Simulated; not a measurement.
# ZrO2 (P2_1/c): V_O (site 1), q = +1, part 2 of 2

Wanted: the geometry of V_O (site 1) at charge +1 in ZrO2 (P2_1/c), and the states that it brings. We take a cell of 48 host atoms with 1 O taken out.

Plane-wave PAW DFT, r2SCAN; relaxation and single points of a defect supercell at fixed charge in a uniform background.

So far: Set-up; Relaxation, r2SCAN.

### 3. Levels and charges at this geometry

Level of this step: plane-wave PAW DFT, r2SCAN; single point of a charged defect supercell on the structure relaxed with r2SCAN; PAW set soft_1.

Defect states can disperse in a cell of this size, so the energy is taken again at a 2×2×2 shifted mesh, on the relaxed structure. This run also reports how far each state near the gap is spread, and the spin density at the nuclei.

The sampling is now a 2×2×2 shifted mesh.

qp1_M1.point/input.yaml reads:

```yaml
crystal:
  checkpoint: "../qp1_M1.relax.run"
  host: checkpoint
total_charge: 1
basis:
  ecutwfc: 500
  xc_grid: 2
hamiltonian:
  xc: r2scan
  pseudopotentials: { kind: paw, paw: { folder: soft_1 } }
kpoints:
  mp_grid: { grid: [2, 2, 2], shift: [0.5, 0.5, 0.5] }
magnetization:
  spin_polarized: true
  initial_magnetization: 1
  spin_locking: { lock_magnetization: hard }
scf:
  occupations: { method: fermi_dirac, width: 0.01 }
  max_iter: 60
output:
  forces: true
  eigenvalues: true
  charged_corrections:
    epsilon: [[5.41, 0.0, 0.17], [0.0, 5.46, 0.0], [0.17, 0.0, 5.06]]
    static_epsilon: [[24.57, 0.0, 1.56], [0.0, 22.75, 0.0], [1.56, 0.0, 17.9]]
    defect_position: [0.382361, 0.536245, 0.396512]
  eigenstates: { localisation: true }
  populations: true
  efg: {}
checkpoint:
  read: "../qp1_M1.relax.run"
  write: "../qp1_M1.point.run"
  compress: false
  write_wavefunctions: false
  write_every: 100000
```

Run with:

```sh
> dft run input.yaml --threads 4 --pin off --max-ram 7536MiB --backend cpu --events-out ev --progress --plain --runs-dir out
```

Numbers of over 12 decimals in the logs are rounded to 6 here.

The program printed:

```text
[...]
crystal.checkpoint: the structure is that of <dir>, a `relax` run, at its step 6: its result, under r2scan at a charge of 1 e; 47 atoms read, 0 with a starting moment; crystal.structure_sha256 for this input is
Zr: output.efg is read without spin–orbit coupling, which moves field gradients at and beside such atoms by some per cent and up to a factor of two; PAW files take it under magnetization.noncollinear and magnetization.spin_orbit
[...]
Crystal: 47 atoms, lattice volume = 566.380 Å³
Basis set: ecut = 500 eV, 14407 PW (Γ), exchange–correlation on 144×128×144 points (8 copies of the dense FFT grid, shifted against one another)
Bands: 236, of which v1, the nominal top of the filled ones, is band 189 counted from 1 (188 counted from 0)
Symmetry: 1 space group operations
[...]
k-points: 4 of 8 (time reversal used)
[...]
Stability of the state it starts from, as read at its close in the collinear treatment: not read, because the mixer in use, unlike msr1, does not test its closes by its own steps (another_mixer); its run was given moments
Starting moments: Σ|m| = 1 μB on 47 of 47 sites; this step starts from the density that it was given
[...]
SCF iter   7: F=-84852.553568 eV  HF=-84852.553568 eV  |F-HF|=4.95e-9  |Δ(HF+E_count)|=   2.71e-8  Δρ=1.83e-6 (↑1.83e-6 ↓1.81e-6)  dr2=3.78e-8  dr2_τ=6.59e-10  dr2_m=3.33e-10  M=1.000 μB ∫|m|=1.045 μB  ethr=2.65e-11  ⟨swp⟩=3.8  Hψ=4971  notcnv=0
SCF 1 converged in 7 iterations: F = -84852.553568 eV  dr2 = 3.78e-8
[...]
this state was not tested for a lower state beside it, because the mixer in use, unlike msr1, does not test its closes by its own steps (another_mixer; see scf.mixing.algorithm and scf.lower_state_search)
SCF converged after 7 iterations
Magnetization: 1.0000 μB (189.0000 up, 188.0000 down)
Absolute magnetization: 1.0508 μB (∫|ρ↑−ρ↓|, with the PAW one-centre terms)
[...]
Per-site moments (μB) at R_I (Å): [(0.000253333, 0.848902), (0.047582, 0.843131), (0.000849007, 0.847034), [... 44 left out ...]
Free energy (F): -84852.553568 eV
[...]
Internal energy: -84852.553568 eV  (E = F + TS)
E sigma→0 (E₀):  -84852.553568 eV
Fermi energy:    12.694143 (↑ 13.059330, ↓ 11.582781) eV
[...]
--- Forces (eV/Å), atoms counted from 1 ---
  atom   1  Zr    -0.00094535    -0.02006623    -0.00520353
  atom   2  Zr     0.01124864    -0.01368973     0.01302215
  [... 3 atoms left out ...]
  atom   6  Zr    -0.00893420     0.01231487     0.00429074
  [... 4 atoms left out ...]
  atom  11  Zr    -0.02805554     0.01194132     0.00256871
  [... 1 atom left out ...]
  atom  13  Zr    -0.00870219    -0.01147618    -0.00199532
  [... 7 atoms left out ...]
  atom  21  O      0.00449943     0.00502957     0.01283227
  [... 3 atoms left out ...]
  atom  25  O      0.00323201     0.00399235     0.01582648
  [... 2 atoms left out ...]
  atom  28  O      0.00588567     0.00550489    -0.00123038
  atom  29  O      0.01294031     0.02985686    -0.00425369
  [... 1 atom left out ...]
  atom  31  O      0.02622357    -0.00775682     0.00618603
  [... 11 atoms left out ...]
  atom  43  O     -0.00068123    -0.01118695    -0.01440720
  [... 4 atoms left out ...]
  max |Σ_I F_I| component: 1.28e-3 eV/Å
--- PAW observables at the nuclei: V_zz in 10²¹ V/m², potentials from the cell's mean, atoms counted from 1 ---
  [... 2 lines on atoms farther from the defect left out ...]
  atom   2  Zr V_zz =   +12.326274   η = 0.7373   by run symmetry: allowed
            electrostatic potential = -5924.484059 V   contact ρ = 508398.130642 e/Å³   contact ρ_s (e/Å³): all electrons +0.752755, valence +0.815177
  [... 6 lines on atoms farther from the defect left out ...]
  atom   6  Zr V_zz =   +12.111731   η = 0.3717   by run symmetry: allowed
[...]
atom  11  Zr V_zz =   +12.786332   η = 0.4185   by run symmetry: allowed
[...]
atom  13  Zr V_zz =    +6.958708   η = 0.7576   by run symmetry: allowed
[...]
atom  21  O  V_zz =    -1.942052   η = 0.9891   by run symmetry: allowed
[...]
atom  25  O  V_zz =    +1.169167   η = 0.5590   by run symmetry: allowed
[...]
atom  28  O  V_zz =    +1.445754   η = 0.3108   by run symmetry: allowed
[...]
atom  29  O  V_zz =    +1.460947   η = 0.9307   by run symmetry: allowed
[...]
atom  31  O  V_zz =    -1.768482   η = 0.6595   by run symmetry: allowed
[...]
atom  43  O  V_zz =    +0.830260   η = 0.5285   by run symmetry: allowed
[...]
F Makov-Payne    = n/a  (the rows are of the electrons' constant alone; dft place-levels tells what screens the charge)
[...]
--- Band table (eV; the first three rows and the last of 8) ---
[...]
[... further k-points left out ...]
--- Löwdin populations: 47 sites ---
  site symbol       q [e]    m [muB]
     0     Zr     10.4274     0.0018
     1     Zr     10.5373     0.2196
  [... 3 atoms left out ...]
     5     Zr     10.5106     0.1238
  [... 4 atoms left out ...]
    10     Zr     10.5509     0.2477
  [... 1 atom left out ...]
    12     Zr     10.5182     0.1544
  [... 7 atoms left out ...]
    20      O      6.7035     0.0208
  [... 3 atoms left out ...]
    24      O      6.7561     0.0053
  [... 2 atoms left out ...]
    27      O      6.7504     0.0041
    28      O      6.7555     0.0105
  [... 1 atom left out ...]
    30      O      6.7460     0.0062
  [... 11 atoms left out ...]
    42      O      6.6950     0.0075
  [... 4 atoms left out ...]
  spilling = 0.004280 (of n_electrons = 377.000000)
```

Wall time 2.3 min (4 threads of Arm Neoverse V1, shared host); peak memory 3.8 GiB; 9 min of CPU time.

The column dr2 measures how far the density is from self-consistency, as an energy; F and HF (Harris–Foulkes) agree once it is small.

Under r2SCAN at a 2×2×2 shifted mesh the largest force component on this structure is 0.03 eV/Å.

States next to the filling edge at the first k-point, on the run's own zero (eigenstates.tsv). The participation number counts the atoms that a state is spread over, of 47; bands count from 0.

```csv
spin,band,energy (eV),occupation,participation,largest share on,share
down,182,9.303,1.00,28.3,O23,0.07
down,183,9.330,1.00,30.6,O43,0.06
down,184,9.492,1.00,21.4,O17,0.08
down,185,9.520,1.00,16.0,O22,0.12
down,186,9.553,1.00,18.8,O23,0.10
down,187,9.570,1.00,16.4,O19,0.14
down,188,13.382,0.00,9.6,Zr11,0.20
down,189,14.274,0.00,31.1,Zr11,0.06
down,190,14.334,0.00,30.3,Zr2,0.06
down,191,14.501,0.00,24.5,Zr2,0.09
down,192,14.612,0.00,26.4,Zr2,0.08
up,183,9.323,1.00,30.3,O43,0.06
up,184,9.484,1.00,21.6,O17,0.08
up,185,9.511,1.00,16.0,O22,0.12
up,186,9.544,1.00,18.3,O23,0.11
up,187,9.562,1.00,15.6,O19,0.14
up,188,12.048,1.00,9.8,Zr11,0.19
up,189,14.209,0.00,23.5,Zr11,0.11
up,190,14.311,0.00,30.4,Zr2,0.07
up,191,14.418,0.00,25.2,Zr6,0.08
up,192,14.561,0.00,21.8,Zr2,0.13
up,193,14.672,0.00,25.8,Zr12,0.07
```

Under r2SCAN at the first k-point of a 2×2×2 shifted mesh, the highest filled state is spin up, spread over 10 of 47 atoms, and the lowest empty one, 1.33 eV above it, is spin down, spread over 10 of 47 atoms.

Valence electrons by atom (Löwdin), nearest atoms first, with the excess over far atoms of the same element, which can also hold differences between inequivalent host sites (the log counts sites from 0):

```csv
atom,distance from the centre (Å),electrons,excess
Zr2,2.24,10.537,0.114
Zr11,2.26,10.551,0.128
Zr13,2.35,10.518,0.095
Zr6,2.36,10.511,0.088
O29,2.44,6.755,0.041
O21,2.46,6.703,-0.011
O25,2.58,6.756,0.042
O28,2.61,6.750,0.036
```

The largest moments in the atoms' spheres: Zr11 0.06, Zr2 0.05, Zr13 0.03, O21 0.03, Zr6 0.02, O29 0.02 μB.

Contact couplings A = (2/3) μ0 ge μB gN μN ρs / (2S h), for each element's most abundant magnetic isotope:

```csv
atom,isotope,distance from the centre (Å),contact spin density (e/Å³),A (MHz)
Zr2,91Zr,2.24,0.753,-46.5
Zr11,91Zr,2.26,0.609,-37.7
Zr6,91Zr,2.36,0.361,-22.3
Zr5,91Zr,4.51,0.214,-13.2
O29,17O,2.44,0.131,-11.7
O21,17O,2.46,0.128,-11.5
O45,17O,4.32,0.110,-9.9
O28,17O,2.61,0.0899,-8.1
O42,17O,4.07,0.0730,-6.6
Zr13,91Zr,2.35,-0.104,6.4
```

From the caveats of place-levels on the r2SCAN run of this state at a 2×2×2 shifted mesh, each cut to its opening words:

- charge +1 (1 μB): its displacements don't fall off away from the defect: farther atoms stand 0.023 Å off the host's places
- charge +1 (1 μB): flagged: stability check not made

### 4. Results

* charge: +1
* total moment: 1.00 μB, locked in the input
* energy gained in the first finished relaxation of this state as set up: 1.49 eV, from the randomly displaced start
* largest displacement from the ideal sites: 0.15 Å
* atoms nearest to the centre: Zr 2.24, Zr 2.26, Zr 2.35, Zr 2.36, O 2.44, O 2.46 Å
* correction by place-levels, image charge and alignment (r2SCAN): -0.07 eV
* highest filled state at the first k-point: spin up, spread over 10 of 47 atoms
* lowest empty state at the first k-point: 1.33 eV above it, spin down, spread over 10 of 47 atoms
* largest contact hyperfine coupling: -47 MHz (91Zr, Zr2)

At charge +1 the cell relaxes by 1.49 eV from its start (a figure that depends in part on that start) in its first finished relaxation; after the last one (r2SCAN) atoms stand up to 0.15 Å from the ideal sites; at the first k-point the highest filled state is spread over 10 of 47 atoms and the lowest empty one lies 1.33 eV above it. place-levels (r2SCAN) holds charge +1 at 1 μB, and puts (+2/+1) at 2.60 eV and (+1/0) at 2.94 eV above the valence top, with a gap of 4.16 eV. The energy fell by 1.491 eV from the randomly displaced start; against the sites as typed, O29 ends farthest off, by 0.15 Å, once the mean shift is taken out. Against a neutral run at the same places, place-levels reads the difference in charge as narrow (1.01 Å where it is widest against the cell, wide from 1.17 Å); the carrier so read can be that of either run. Limits: the images are only 8.6 Å apart; r2SCAN makes the gap too small and tends to spread out bound carriers.

[Logs are printed without paths, hosts, clocks, repeated set-up lines and the standing remarks that a program may print on its own settings, such as how far it seeks lower states.]

[Hosts, paths, dates, database ids (printed as entryN), source tags and the programs' standing remarks are cut or masked in the printed files.]

[A defect's name tells the site on which it was built; relaxed atoms can leave that site.]

[For some hosts the program warned that the k-mesh of the response run may be too coarse for force constants and the static dielectric constant; such warnings are not shown here.]
